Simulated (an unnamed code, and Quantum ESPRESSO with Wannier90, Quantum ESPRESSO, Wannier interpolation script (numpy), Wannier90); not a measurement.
# Do two codes agree on the Hall response of TlBiSe2?

Aim: run one cell of TlBiSe2 through two programs and see how far the Hall conductivities agree.

Program: unnamed code, and Quantum ESPRESSO with Wannier90. Level of theory: PBE, plane waves, spinors with spin–orbit coupling; Wannier interpolation. Results are calculated unless marked as measured.

### Step 1. The structure

Symmetry: R-3m, No. 166, trigonal system. The conventional cell has a = 4.282 Å, b = 4.282 Å, c = 22.755 Å, α = 90.00°, β = 90.00°, γ = 120.00°. Nearest to Tl lie 6 Se at 3.28 Å. Nearest to Bi lie 6 Se at 2.97 Å. Se has 3 Bi at 2.97 Å and 3 Tl at 3.28 Å nearest. Farther neighbours and most contacts between anions are not listed.

The cell is taken from the Materials Project. The cell comes from a database of computed structures and need not be a phase that has been made.

### Step 2. SCF on spinors, the unnamed code

Without spin–orbit coupling the spin Hall conductivity of a non-magnetic crystal vanishes, so the run uses two-component states. It also sets the energy scale for the windows of the Wannier step. A path through the zone is solved too, as a test for the model.

The input, input.yaml:

```yaml
crystal:
  lattice:
    - [2.1411642013, 1.236201728, 7.58498069]
    - [-2.1411642013, 1.236201728, 7.58498069]
    - [0.0, -2.472403456, 7.58498069]
  atoms:
    - { symbol: Tl, position: [0.5, 0.5, 0.5] }
    - { symbol: Bi, position: [0.0, 0.0, 0.0] }
    - { symbol: Se, position: [0.73880363, 0.73880363, 0.73880363] }
    - { symbol: Se, position: [0.26119637, 0.26119637, 0.26119637] }
kpoints:
  mp_grid: { grid: [5, 5, 5] }
  band_path:
    path:
      - [0.0, 0.0, 0.0]
      - [0.5, 0.5, 0.5]
      - [0.8156249679, 0.1843750321, 0.5]
      - [0.5, -0.1843750321, 0.1843750321]
      - [0.5, 0.0, 0.0]
      - [0.0, 0.0, 0.0]
    npoints: 15
scf:
  occupations: { method: fermi_dirac, width: 0.05 }
  n_extra_bands: 14
  max_iter: 120
hamiltonian:
  xc: pbe
magnetization:
  noncollinear: true
  spin_orbit: true
output:
  write_bands: true
  eigenvalues: true
checkpoint:
  write: ck
```

Launch:

```sh
> dft run input.yaml --threads 4 --pin off --max-ram 9216MiB --backend cpu --events-out ev --progress --plain --runs-dir out
```

Numbers of over 12 decimals in the logs are rounded to 6 here.

What it wrote:

```text
[...]
k-point 0: bands = [... 56 lower, 6.9921, 6.9921, 7.9953, 7.9953, 8.2266, 8.2266, 9.6193, 9.6193, ... 10 higher]
  k-point 1: bands = [... 56 lower, 7.0328, 7.0328, 7.3385, 7.3385, 9.3040, 9.3040, 10.3427, 10.3427, ... 10 higher]
  k-point 2: bands = [... 56 lower, 6.3970, 6.3970, 6.5896, 6.5896, 9.9570, 9.9570, 10.6422, 10.6422, ... 10 higher]
  k-point 18: bands = [... 56 lower, 7.1209, 7.1209, 7.8598, 7.8598, 8.8420, 8.8420, 10.2275, 10.2275, ... 10 higher]
[key lines of the parts left out:]
SCF converged after 9 iterations
Magnetization: |M| = 0.0000 μB,  M = (+0.0000, +0.0000, +0.0000) μB
Free energy (F): -34858.319916 eV
Fermi energy:    8.122081 eV
```

The job ended after 19 s (4 threads of Intel Xeon 6975P-C (Granite Rapids), shared host; peak memory 1.3 GiB).

Read from the output:

```yaml
fermi_energy: 8.122 eV
gap_the_smaller_of_mesh_and_path: 0.229 eV
```

The run, held to time reversal, converged; its Fermi energy lies at 8.12 eV on this program's zero.

### Step 3. Wannier functions

Hall sums need up to millions of k-points, far too many to solve directly. Wannier functions carry the Hamiltonian from a coarse mesh to any point. States in the frozen window are kept exactly on the mesh, and the wide outer window gives the s and p orbitals states to project on.

Trial orbitals: Tl 6s, Tl 6p, Tl 5d, Bi 6s, Bi 6p, Bi 5d, Se 4s and Se 4p (52 spinor functions). The windows are counted from the Fermi energy of the run before: outer to 11.3 eV above it, frozen to 2.1 eV.

input.yaml, the sections that differ from step 2:

```yaml
kpoints:
  mp_grid: { grid: [5, 5, 5] }
checkpoint:
  read: ck
output:
  wannier:
    kmesh: [3, 3, 3]
    projections:
      - { species: Tl, l: s, shell: 6 }
      - { species: Tl, l: p, shell: 6 }
      - { species: Tl, l: d, shell: 5 }
      - { species: Bi, l: s, shell: 6 }
      - { species: Bi, l: p, shell: 6 }
      - { species: Bi, l: d, shell: 5 }
      - { species: Se, l: s, shell: 4 }
      - { species: Se, l: p, shell: 4 }
    seedname: w
    disentanglement: { window: [-16.48, 19.4], frozen_window: [-16.48, 10.23] }
# crystal, scf, hamiltonian, magnetization: as in step 2
```

What it wrote:

```text
[...]
Crystal: 4 atoms, lattice volume = 120.461 Å³
Basis set: ecut = 420 eV, 2347 PW (Γ), FFT grids on a1−a3, a2−a3, a3
Bands: 74, of which v1, the nominal top of the filled ones, is band 60 counted from 1 (59 counted from 0)
Symmetry: 12 space group operations + 12 with time reversal
[...]
k-points: 19 of 125
[...]
k-point 0: bands = [... 56 lower, 6.9921, 6.9921, 7.9953, 7.9953, 8.2266, 8.2266, 9.6193, 9.6193, ... 10 higher]
  k-point 1: bands = [... 56 lower, 7.0328, 7.0328, 7.3385, 7.3385, 9.3040, 9.3040, 10.3427, 10.3427, ... 10 higher]
  k-point 2: bands = [... 56 lower, 6.3970, 6.3970, 6.5896, 6.5896, 9.9570, 9.9570, 10.6422, 10.6422, ... 10 higher]
  k-point 18: bands = [... 56 lower, 7.1209, 7.1209, 7.8598, 7.8598, 8.8420, 8.8420, 10.2275, 10.2275, ... 10 higher]
[key lines of the parts left out:]
SCF converged after 2 iterations
Magnetization: |M| = 0.0000 μB,  M = (+0.0000, +0.0000, +0.0000) μB
Free energy (F): -34858.319916 eV
Fermi energy:    8.122087 eV
```

Wall time 12 s (4 threads); peak memory 1.1 GiB; 42 s of CPU time.

The run wrote the overlaps, projections and energies for the next step.

### Step 4. Berry-phase sums

Now the model is summed over the zone. Several meshes show the convergence; the finer ones use the symmetry of the state to skip equivalent points.

A script picks the subspace from the projections, lowers the spread by a short descent, and takes spin and orbital operators from the orthonormalised projections. Pairs of states closer than 0.02 eV are damped in the spin and orbital sums (the key broadening serves the optics alone). Meshes are rounded to multiples of the Wannier mesh, and the results are averaged over the point group, which imposes its zeros and equalities. The tops of the windows are set anew from the energies on the Wannier mesh. 

The input, berry.in:

```
seed = w
model = projections
fermi_energy = 8.11176
temperature = 300
threads = 4
meshes = 15 15 15  33 33 33  48 48 48
reduce_mesh = true
outer_window = -16.48 18.49
frozen_window = -16.48 10.23
subspace_iterations = 15
spread_steps = 150
start = atomic
broadening = 0.1
bands_file = bands.tsv
path = 0 0 0  0.5 0.5 0.5  0.81562497 0.18437503 0.5  0.5 -0.18437503 0.18437503  0.5 0 -0  0 0 0
check_window = 1.61
```

Launch:

```sh
> python berry.py berry.in
```

What it wrote:

```text
Wannier interpolation of Berry-phase quantities

 bands 94, functions 52, k-points 27 (3 3 3), neighbours 8
 states in the outer window: 60 to 72; frozen: 42 to 44
 subspace: Omega_I = 51.1756 A^2 after 15 iterations; least singular value of the projections 5.03e-01; spread descent 150 steps; share on the trial orbitals 0.9981
 total spread 64.3196 A^2
   n      centre (A)                     spread (A^2)
   1    0.3853   -0.1705   11.9864     2.0987
   2   -0.2493    0.3502   10.7534     2.0453
   3    0.2969   -0.1807   10.6943     1.9321
   4   -0.1930    0.2750   12.0724     1.9536
   5   -0.7464   -0.1919   11.4899     1.9747
   6    0.7810    0.0580   11.3358     2.0022
[...]
sums are averaged over 24 operations of the point group (12 with time reversal)

 bands on the path within 1.61 eV of the Fermi level: miss against the run's own, r.m.s. 19.3 meV, largest 88 meV (983 levels)
 model ready after 10 s

 anomalous Hall conductivity at the Fermi level (S/cm)
   mesh            T = 0: yz          zx          xy    |  T: yz          zx          xy       seconds   points summed
   15   15   15          0.0         0.0         0.0  |         0.0         0.0         0.0       4.6      3375
   33   33   33          0.0         0.0         0.0  |         0.0         0.0         0.0       5.5      3942
   48   48   48          0.0         0.0         0.0  |         0.0         0.0         0.0      17.5     11259
 mesh 15 15 15: spin Hall z:xy x:yz y:zx      86.1      97.7     112.7; orbital    -187.6    -305.6     -40.9; Nernst   0.000   0.000   0.000
 mesh 33 33 33: spin Hall z:xy x:yz y:zx      86.6      93.9     114.8; orbital    -190.1    -306.3     -42.5; Nernst   0.000   0.000   0.000
 mesh 48 48 48: spin Hall z:xy x:yz y:zx      87.2      93.4     115.4; orbital    -190.3    -305.8     -42.5; Nernst   0.000   0.000   0.000
 largest part removed by the averaging on the shifted mesh 15 15 15 (noise of model and mesh): ahc 2, shc 16, ohc 10

 at the Fermi level, T = 300 K: states below 40.002, density of states 0.030 /eV a cell
[...]
plasma energies xx yy zz (eV):    0.388    0.388    0.426
[...]
spin Hall conductivity ((hbar/e) S/cm); rows current, columns field
   x        15.2        0.0        0.0
             0.0      -15.2       93.4
             0.0     -115.4        0.0
   y         0.0      -15.2      -93.4
           -15.2        0.0        0.0
           115.4        0.0        0.0
   z         0.0       87.2        0.0
           -87.2        0.0        0.0
             0.0        0.0        0.0
 orbital (atom-centred) Hall conductivity ((hbar/e) S/cm); rows current, columns field
   x       -34.3        0.0        0.0
             0.0       34.3     -305.8
             0.0       42.5        0.0
   y         0.0       34.3      305.8
            34.3        0.0        0.0
           -42.5        0.0        0.0
   z         0.0     -190.3        0.0
           190.3        0.0        0.0
             0.0        0.0        0.0
[...]
done after 38 s
```

Run time: 38 s. Hardware: 4 threads; peak memory 0.39 GiB.

The model follows the run's bands within 1.61 eV of the Fermi energy to 19 meV r.m.s. and 88 meV at worst, inside the 50 and 400 meV that were set as limits.

On the meshes from coarse to fine the spin Hall component z:xy at 300 K reads 86, 87 and 87 (hbar/e) S/cm. The last step changes it by under 1 %, so at the Fermi energy the sum has settled for this model.

T = 300 K, mesh [48, 48, 48]. The spin Hall conductivity by shift of the Fermi energy, zero at the neutral filling; values in (hbar/e) S/cm:

| shift of the Fermi energy (eV) | z:xy | x:yz | y:zx |
| --- | --- | --- | --- |
| -1.50 | 907 | 938 | 867 |
| -1.40 | 990 | 882 | 805 |
| -1.35 | 1053 | 863 | 800 |
| -1.25 | 1206 | 749 | 698 |
| -1.20 | 1089 | 648 | 612 |
| -1.10 | 692 | 493 | 480 |
| -1.00 | 601 | 453 | 418 |
| -0.95 | 622 | 474 | 434 |
| -0.85 | 687 | 561 | 527 |
| -0.75 | 648 | 522 | 494 |
| -0.70 | 533 | 445 | 422 |
| -0.60 | 254 | 308 | 274 |
| -0.55 | 186 | 266 | 228 |
| -0.45 | 127 | 199 | 167 |
| -0.35 | 108 | 141 | 126 |
| -0.30 | 99.9 | 119 | 118 |
| -0.20 | 77.6 | 87.7 | 96.3 |
| -0.10 | 74.2 | 85.1 | 102 |
| -0.05 | 82.9 | 90.6 | 112 |
| 0.00 | 87.2 | 93.4 | 115 |
| 0.05 | 89.4 | 94 | 117 |
| 0.10 | 88.4 | 93.3 | 117 |
| 0.20 | 79.1 | 81.4 | 104 |
| 0.30 | 75.1 | 73.4 | 94.7 |
| 0.35 | 75 | 71.1 | 94.6 |
| 0.45 | 79.9 | 70.6 | 97 |
| 0.55 | 90.6 | 68.5 | 92.6 |
| 0.60 | 97.7 | 66.3 | 91.7 |
| 0.70 | 108 | 72.6 | 87.1 |
| 0.75 | 110 | 84.7 | 90.5 |
| 0.85 | 115 | 104 | 98.5 |
| 0.95 | 113 | 114 | 96.1 |
| 1.00 | 107 | 121 | 96.3 |
| 1.10 | 82 | 139 | 107 |
| 1.20 | 74.6 | 144 | 118 |
| 1.25 | 84.6 | 136 | 106 |
| 1.35 | 108 | 120 | 81.3 |
| 1.40 | 96 | 115 | 79.1 |
| 1.50 | 79 | 108 | 79.9 |

### Step 5. The state with spin–orbit coupling, Quantum ESPRESSO

The second program starts from the same cell.

The input, scf.in:

```
&control
  calculation = 'scf', prefix = 'w', outdir = './tmp', pseudo_dir = './pseudo'
/
&system
  ibrav = 0, nat = 4, ntyp = 3
  ecutwfc = 65
  occupations = 'smearing', smearing = 'gauss', degauss = 0.009996
  nbnd = 75
  noncolin = .true., lspinorb = .true.
/
&electrons
  conv_thr = 1e-09, mixing_beta = 0.1, mixing_mode = 'plain', electron_maxstep = 100
/
CELL_PARAMETERS angstrom
 2.14116420 1.23620173 7.58498069
 -2.14116420 1.23620173 7.58498069
 0.00000000 -2.47240346 7.58498069
ATOMIC_SPECIES
 Tl 1.0 Tl.upf
 Bi 1.0 Bi.upf
 Se 1.0 Se.upf
ATOMIC_POSITIONS crystal
 Tl 0.50000000 0.50000000 0.50000000
 Bi 0.00000000 0.00000000 0.00000000
 Se 0.73880363 0.73880363 0.73880363
 Se 0.26119637 0.26119637 0.26119637
K_POINTS automatic
 5 5 5 0 0 0
```

Launch:

```sh
> OMP_NUM_THREADS=1 mpirun -n 4 pw.x -nk 4 -in scf.in > scf.out
```

What it wrote:

```text
[excerpt: banner, timings and solver notes left out]
Program PWSCF v.7.5 starts
     bravais-lattice index     =            0
     lattice parameter (alat)  =      15.0758  a.u.
     unit-cell volume          =     812.9085 (a.u.)^3
     number of atoms/cell      =            4
     number of atomic types    =            3
     number of electrons       =        60.00
     number of Kohn-Sham states=           75
[...]
Called by electrons:
     Called by c_bands:
     Called by *egterg:
     Called by h_psi:
     General routines
     Parallel routines
=------------------------------------------------------------------------------=
   JOB DONE.
=------------------------------------------------------------------------------=
=------------------------------------------------------------------------------=
   JOB DONE.
=------------------------------------------------------------------------------=
[key lines of the parts left out:]
!    total energy              =    -770.03241719 Ry
the Fermi energy is     8.4855 ev
convergence has been achieved in  15 iterations
```

Numbers from this step:

- Fermi energy: 8.486 eV

The run, held to time reversal, converged; its Fermi energy lies at 8.49 eV on this program's zero.

### Step 6. Non-self-consistent run

This interface needs every point of a uniform mesh, without symmetry, and many empty states for the outer window.

The input, nscf.in:

```
&control
  calculation = 'nscf', prefix = 'w', outdir = './tmp', pseudo_dir = './pseudo', verbosity = 'low'
/
&system
  ibrav = 0, nat = 4, ntyp = 3
  ecutwfc = 65
  occupations = 'smearing', smearing = 'gauss', degauss = 0.009996
  nbnd = 100
  noncolin = .true., lspinorb = .true.
  nosym = .true., noinv = .true.
/
&electrons
  conv_thr = 1e-09, mixing_beta = 0.1, mixing_mode = 'plain', electron_maxstep = 100, diago_full_acc = .true.
/
CELL_PARAMETERS angstrom
 2.14116420 1.23620173 7.58498069
 -2.14116420 1.23620173 7.58498069
 0.00000000 -2.47240346 7.58498069
ATOMIC_SPECIES
 Tl 1.0 Tl.upf
 Bi 1.0 Bi.upf
 Se 1.0 Se.upf
ATOMIC_POSITIONS crystal
 Tl 0.50000000 0.50000000 0.50000000
 Bi 0.00000000 0.00000000 0.00000000
 Se 0.73880363 0.73880363 0.73880363
 Se 0.26119637 0.26119637 0.26119637
K_POINTS crystal
27
 0.0000000000 0.0000000000 0.0000000000 0.03703704
 0.0000000000 0.0000000000 0.3333333333 0.03703704
 0.0000000000 0.0000000000 0.6666666667 0.03703704
 ... (the rest of the uniform mesh)
```

Launch:

```sh
> OMP_NUM_THREADS=1 mpirun -n 4 pw.x -nk 4 -in nscf.in > nscf.out
```

What it wrote:

```text
[excerpt: banner, timings and solver notes left out]
[banner, memory and clock lines left out]
     bravais-lattice index     =            0
     lattice parameter (alat)  =      15.0758  a.u.
     unit-cell volume          =     812.9085 (a.u.)^3
     number of atoms/cell      =            4
     number of atomic types    =            3
     number of electrons       =        60.00
     number of Kohn-Sham states=          100
     kinetic-energy cutoff     =      65.0000  Ry
     charge density cutoff     =     260.0000  Ry
[...]
11.0462  11.0462  11.9256  11.9256  13.2844  13.2844  14.0584  14.0584
    15.3554  15.3554  15.8299  15.8299  15.8342  15.8342  15.9567  15.9567
    17.6897  17.6897  17.7090  17.7090  18.2470  18.2470  18.5567  18.5567
    19.0158  19.0158  19.1608  19.1608  19.9995  19.9995  21.2860  21.2860
    21.4123  21.4123  21.6606  21.6606
     the Fermi energy is     8.4799 ev
     (compare with:     8.4855 eV, computed in scf)
     XML data file, pseudopotentials, collected wavefunctions
```

Hardware: 4 MPI ranks.

### Step 7. Overlaps, projections and spin matrices

Overlaps between neighbouring points give spreads and the position operator; the spin matrices serve the spin current.

The input, pw2wan.in:

```
&inputpp
  outdir = './tmp', prefix = 'w', seedname = 'w'
  write_mmn = .true., write_amn = .true., write_spn = .true., spn_formatted = .true.
/
```

Launch:

```sh
> OMP_NUM_THREADS=1 mpirun -n 4 pw2wannier90.x -in pw2wan.in > pw2wannier90.out
```

What it wrote:

```text
[excerpt: banner, timings and solver notes left out]
[banner, memory and clock lines left out]
     Reading nscf_save data
     ./tmp/w.save/
     IMPORTANT: XC functional enforced from input :
     Exchange-correlation= PBE
                           (   1   4   3   4   0   0   0)
     Any further DFT definition will be discarded
     Please, verify this is what you really want
     Reading collected, re-writing distributed wavefunctions
      Spin CASE ( non-collinear )
  Wannier mode is: standalone
  -----------------
  *** Reading nnkp
  -----------------
[...]
0.000000    0.000000    1.426148  1  1  1    1.000000
[... cut ...]
  *** Compute  A projections
  Number of local k points =       27
  AMN calculated
  ---------------
  *** Compute  M
  ---------------
  Number of local k points =       27
  MMN calculated
  ------------------
  *** Compute  Spin
  ------------------
  Number of local k points =       27
  SPIN calculated
  *** Orbital terms are not computed
  *** SHC terms are not computed
  ----------------
  *** Write bands
  ----------------
  *** Plot info is not printed
  *** Parity info is not printed
  ------------
  *** Stop pp
  ------------
     Internal routines:
     Internal routines:
```

### Step 8. Wannier90

The subspace is chosen for smoothness across the zone with the frozen states kept; with no localisation steps the functions are the projections of the trial orbitals on that subspace.

The input, w.win:

```
num_wann = 52
num_bands = 80
exclude_bands = 1-20
dis_win_max = 21.61
dis_froz_max = 10.59
dis_num_iter = 100
dis_conv_tol = 1e-7
dis_mix_ratio = 0.8
num_iter = 0
conv_tol = 1e-6
conv_window = 4
num_print_cycles = 50
guiding_centres = true
spinors = true
spn_formatted = true
write_u_matrices = true
begin projections
f=0.500000,0.500000,0.500000:s;p;d
f=0.000000,0.000000,0.000000:s;p;d
f=0.738804,0.738804,0.738804:s;p
f=0.261196,0.261196,0.261196:s;p
end projections
begin unit_cell_cart
ang
 2.14116420 1.23620173 7.58498069
 -2.14116420 1.23620173 7.58498069
 0.00000000 -2.47240346 7.58498069
end unit_cell_cart
begin atoms_frac
Tl 0.50000000 0.50000000 0.50000000
Bi 0.00000000 0.00000000 0.00000000
Se 0.73880363 0.73880363 0.73880363
Se 0.26119637 0.26119637 0.26119637
end atoms_frac
mp_grid = 3 3 3
begin kpoints
 0.0000000000 0.0000000000 0.0000000000
 0.0000000000 0.0000000000 0.3333333333
 0.0000000000 0.0000000000 0.6666666667
 ... (the rest of the uniform mesh)
end kpoints
```

Launch:

```sh
> OMP_NUM_THREADS=1 mpirun -n 4 wannier90.x w > wannier90.out
```

What it wrote:

```text
[excerpt: banners, tables of k-points and intermediate centres left out]
                                    SYSTEM
                                    ------
                              Lattice Vectors (Ang)
                    a_1     2.141164   1.236202   7.584981
                    a_2    -2.141164   1.236202   7.584981
                    a_3     0.000000  -2.472403   7.584981
                   Unit Cell Volume:     120.46061  (Ang^3)
                        Reciprocal-Space Vectors (Ang^-1)
                    b_1     1.467236   0.847109   0.276124
[...]
 All done: wannier90 exiting
```

Read from the output:

```
gauge-invariant spread : 46.72 Å²
diagonal spread        : 0.01105 Å²
off-diagonal spread    : 26.58 Å²
total spread           : 73.31 Å²
```

Interpolated by postw90 (geninterp) along a path through the zone, the model misses the run's bands near the Fermi energy by 24 meV r.m.s. (129 meV at most).

(Part 1 of 2 ends here.)

[Logs and program files are shortened in this print: banners, set-up blocks, solver, clock and traceback lines can be left out without a mark of their own.]

[Logs are printed without paths, hosts, clocks, repeated set-up lines and the standing remarks that a program may print on its own settings, such as how far it seeks lower states.]

[Hosts, paths, dates, database ids (printed as entryN), source tags and the programs' standing remarks are cut or masked in the printed files.]

[Where a cell is said to come from a database of computed structures, the database is the Materials Project.]

[Lattice constants of own cells that a recipe calls measured were typed without a cited source.]
